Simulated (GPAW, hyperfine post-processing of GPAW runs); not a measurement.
# Reading the 87Rb spectrum of RbFeF4

Calculated values: DFT, revPBE+U, plane-wave PAW, GPAW setups, collinear spin, scalar-relativistic (GPAW), contact and point-dipole shifts scaled to 320 K with Θ = 0 K (a pure Curie law); spin-only moments, above the ordering temperature.

```
Rb Fe F
1.0
     7.78813    0.00000    0.00000
     0.00000    3.89406    0.00000
     0.00000    0.00000    6.37808
Rb Fe F
2 2 8
Direct
  0.00000 0.00000 0.00000
  0.50000 0.00000 0.00000
  0.25000 0.50000 0.50000
  0.75000 0.50000 0.50000
  0.00000 0.50000 0.50000
  0.50000 0.50000 0.50000
  0.25000 0.00000 0.50000
  0.75000 0.00000 0.50000
  0.25000 0.50000 0.19972
  0.75000 0.50000 0.19972
  0.25000 0.50000 0.80028
  0.75000 0.50000 0.80028
```

87Rb MAS at 7.05 T (98.6 MHz), 60 kHz, 320 K; contact and dipolar shift alone, no orbital or quadrupolar part; lines under 1.5 % of the strongest are left out. Lines of the NMR spectrum (strongest = 100):

```
position (ppm)  intensity
         704.6        5.8
        1313.3         58
        1922.0        100
        2530.7         28
        3139.5         17
        3748.2        2.5
```

Q: Find the isotropic shifts among the lines and assign them to the Rb sites.

Sidebands are spaced by 609 ppm (the spinning rate over the resonance of 98.6 MHz). An isotropic line need not be the tallest: it is the area-weighted centre of its own family of sidebands, and the one that stays put when the rate is changed. Isotropic shifts: 1922 ppm for atom 1 and the 1 atom equivalent to it (8 Fe through links of 90° (16) and 115° (8)), reduced anisotropy 1381 ppm.

Cost of the run (GPAW, SCF, revPBE+U, spin-polarised, RbFeF4, 12 atoms, k-mesh 3×5×3, cutoff 500 eV): 52 s of wall time on 4 MPI ranks of Arm Neoverse V2, shared host.

[Logs are printed without paths, hosts, clocks, repeated set-up lines and the standing remarks that a program may print on its own settings, such as how far it seeks lower states.]

[Hosts, paths, dates, database ids (printed as entryN), source tags and the programs' standing remarks are cut or masked in the printed files.]
